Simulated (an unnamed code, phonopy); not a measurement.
## BaTe: free energy at 300 K against volume, fitted and tested on a withheld row

The database entry behind the starting cell differs from later determinations by our own check (about 2.5 % short), so it need not match the best structure at ambient conditions.

System: BaTe, 1 Ba and 1 Te in the cell, space group Fm-3m. From the study “Quasi-harmonic thermodynamics of BaTe (Fm-3m)”.

Method: DFT RPBE, scalar-relativistic, plane waves, PAW (unnamed code).

Results; the value marked ? is withheld:

```csv
volume (Å³/atom),free energy at 300 K (meV/atom)
46.054,4.49
46.748,3.41
47.659,?
48.483,6.94
49.321,11.43
```

Q: What free energy at 300 K should the row at volume = 47.659 Å³/atom hold? Fit a suitable law to the other rows.

**Law.** Energy against volume follows the Birch–Murnaghan form, which is a polynomial in the Eulerian strain: second order (which fixes B′ at 4), a parabola in t = (V/47.659)^(−2/3) − 1. In symbols, E = c0 + c1 t + c2 t², with free energy at 300 K in meV/atom.

**Fit.** Least squares on 4 rows gives c0 = 4.2265, c1 = -155.794 and c2 = 7226.63.

```
volume (Å³/atom)          t  computed     fit  computed − fit
          46.054   0.023101      4.49   4.484           0.006
          46.748    0.01295      3.41   3.421          -0.011
          48.483  -0.011363      6.94   6.930           0.010
          49.321  -0.022593     11.43  11.435          -0.005
```

The slope vanishes at t = 0.01078, so the minimum lies at V = 47.659 × (1 + t)^(−3/2) = 46.9 Å³/atom. There B = V d²E/dV² = (4/9)(1 + t)² (d²E/dt²) / V = 22.4 GPa.

**Prediction.** At volume = 47.659 Å³/atom, t = 0, so the law predicts 4.226 meV/atom. The computed value is 4.23 meV/atom, within one unit of its last digit of the prediction. The row lies between fitted rows, so this is an interpolation.

Wall times in the study that this comes from, which may hold more runs than are used here (unnamed code, RPBE, BaTe, 2 atoms, k-mesh 8×8×8), all on 4 threads of Arm Neoverse V2, shared host:

| run | cutoff | q-mesh | wall time |
| --- | --- | --- | --- |
| cell relaxation | 420 eV | – | 3.4 s |
| DFPT phonons and thermal expansion | 487.2 eV | 2×2×2 | 5.5 min |

[Logs are printed without paths, hosts, clocks, repeated set-up lines and the standing remarks that a program may print on its own settings, such as how far it seeks lower states.]

[Hosts, paths, dates, database ids (printed as entryN), source tags and the programs' standing remarks are cut or masked in the printed files.]

[A step with changed settings may run another functional than the one named; its input shows which.]
